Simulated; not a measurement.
# Direct or indirect: GaSe sheet (C2/m)

```xyz
4
Lattice="5.3415 0.1566 0.0000 -4.0767 3.4550 0.0000 0.0000 0.0000 18.2200" Properties=species:S:1:pos:R:3 pbc="T T T"
Se    1.5332    1.4903    7.5004
Se   -2.4663    2.8910   10.7196
Ga    0.0293   -0.0103    8.8157
Ga    3.1143    0.9366    9.4043
```

Method: PBE, independent particles, without spin-orbit coupling, line width 0.1 eV (Gaussian). The band structure gives a fundamental gap of 1.62 eV. The spectrum of vertical transitions near the edge:

```csv
E (eV),"absorbance (%), E ∥ x","absorbance (%), E ∥ y"
1.14,0.00,0.00
1.26,0.00,0.00
1.38,0.00,0.00
1.50,0.00,0.00
1.62,0.00,0.00
1.74,0.00,0.00
1.86,0.01,0.00
1.98,0.35,0.04
2.10,2.19,0.28
2.22,3.31,0.43
2.34,3.34,0.46
2.46,3.42,0.72
2.58,3.78,1.65
2.70,4.07,1.95
2.82,4.45,1.96
2.94,5.35,2.30
3.06,10.08,3.15
3.18,15.86,4.11
3.30,11.97,3.63
```

(1) Is the gap direct or indirect, and about where do vertical transitions set in?

## Answers

(1) Indirect, by the band path, whose least direct gap is 2.08 eV. The curves fit this: they stay near zero above 1.62 eV and rise only from about 2.1 eV, though a forbidden direct transition would look alike. Lines are broadened by 0.1 eV, which spreads the edge, and phonons, which would give weak absorption from the fundamental gap up, are left out.

Cells made by substitution are models, which may or may not match a known phase.

Run times and hardware (PBE, GaSe, 4 atoms, cutoff 420 eV), all on 4 threads of Intel Xeon Platinum 8488C (Sapphire Rapids), shared host:

| run | k-mesh | dense mesh | wall time |
| --- | --- | --- | --- |
| cell relaxation | 7×7×1 | – | 38 s |
| SCF and bands | 8×8×1 | – | 9.3 s |
| SCF and optical response | 8×8×1 | 14×14×1 | 76 s |

[Logs are printed without paths, hosts, clocks, repeated set-up lines and the standing remarks that a program may print on its own settings, such as how far it seeks lower states.]
